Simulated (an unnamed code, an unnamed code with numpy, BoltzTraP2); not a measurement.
## BaS: Seebeck coefficient, 900 K against p-type doping, fitted and tested on a withheld row

System: BaS, 1 Ba and 1 S in the cell, space group Fm-3m. Cell as run: a = 4.546, b = 4.546, c = 4.546 Å, angles 60.0, 60.0, 60.0°, 2 atoms. From the study “Band extrema and thermoelectric coefficients of BaS”.

Method: DFT PBE, scalar-relativistic, plane waves, PAW (unnamed code). Settings shared by all rows: cutoff 420 eV. The valence top is 3-fold degenerate, so holes have several branches whose masses depend on direction. Spin–orbit coupling, left out here, would split a branch off, which lowers the hole density of states and the p-type Seebeck coefficient. At 300 K and 1e18 cm⁻³ the holes give a Lorenz number of 2.28e-8 V²/K², against 1.86e-8 for one parabolic band: non-parabolic or further bands raise it, and so does an edge that the interpolation resolves poorly, so the value is rough. Semilocal functionals usually give gaps that are too small, and light masses that are too light along with them. Spin–orbit coupling is left out, which can shift and split bands of the heavier elements.

Boltzmann transport in rigid bands with a constant relaxation time, without phonon drag. Mean of the diagonal.

Computed values, one withheld:

```csv
p-type doping (cm⁻³),"Seebeck coefficient, 900 K (μV/K)"
1.000e17,1047.9
1.000e18,849.5
3.000e18,754.8
1.000e19,651.1
3.000e19,?
1.000e20,453.5
3.000e20,360.4
1.000e21,261.2
```

What Seebeck coefficient, 900 K should the row at p-type doping = 3.000e19 cm⁻³ hold? Fit a suitable law to the other rows.

**Law.** For a non-degenerate semiconductor the Seebeck coefficient moves by (k/e) ln 10 = 198 μV/K for each decade of carriers, a straight line in log10 n. Only rows with |S| over 200 μV/K (a picked bound, near the onset of degeneracy) and past any maximum of |S| are used. In symbols, S = c0 + c1 log10 n, with Seebeck coefficient, 900 K in μV/K.

**Fit.** Least squares on 7 rows: the means are 19.1363 for log10 n and 625.486 for the value; the sums about the means are Sxx = 12.325 and Sxy = -2428.56. So c1 = Sxy/Sxx = -197.043 and c0 = 625.486 − c1 × 19.1363 = 4396.16.

```csv
p-type doping (cm⁻³),log10 n,computed,fit,computed − fit
1.000e17,17,1047.9,1046.43,1.47
1.000e18,18,849.5,849.39,0.11
3.000e18,18.477,754.8,755.40,-0.60
1.000e19,19,651.1,652.34,-1.24
1.000e20,20,453.5,455.30,-1.80
3.000e20,20.477,360.4,361.31,-0.91
1.000e21,21,261.2,258.26,2.94
```

The slope is -197 μV/K a decade, 99 % of the non-degenerate 198.

**Prediction.** At p-type doping = 3.000e19 cm⁻³, log10 n = 19.477, so the law predicts 558.35 μV/K. The computed value is 556.6 μV/K, 1.75 below the prediction (0.3 % of it). The row lies between fitted rows, so this is an interpolation. The miss is about equal to the rms residual of the fit, 1.55.

Wall times in the study that this comes from, which may hold more runs than are used here (unnamed code, PBE, BaS, 2 atoms, cutoff 420 eV), all on 2 threads of Intel Xeon Platinum 8259CL at 2.50GHz (Skylake/Cascade Lake), shared host:

| run | k-mesh | dense mesh | runs | wall time |
| --- | --- | --- | --- | --- |
| SCF | 6×6×6 | – | 1 | 4.6 s |
| cell relaxation | 8×8×8 | – | 2 | 2.2 to 7.7 s each |
| SCF, dense-mesh levels and bands, from a saved state | 8×8×8 | 18×18×18 | 1 | 4.4 s |
| SCF and states at listed k-points, from a saved state | 8×8×8 | – | 1 | 3.6 s |

[Launcher and loader lines and one remark on files are left out of these logs.]

[Logs are printed without paths, hosts, clocks, repeated set-up lines and the standing remarks that a program may print on its own settings, such as how far it seeks lower states.]

[Hosts, paths, dates, database ids (printed as entryN), source tags and the programs' standing remarks are cut or masked in the printed files.]
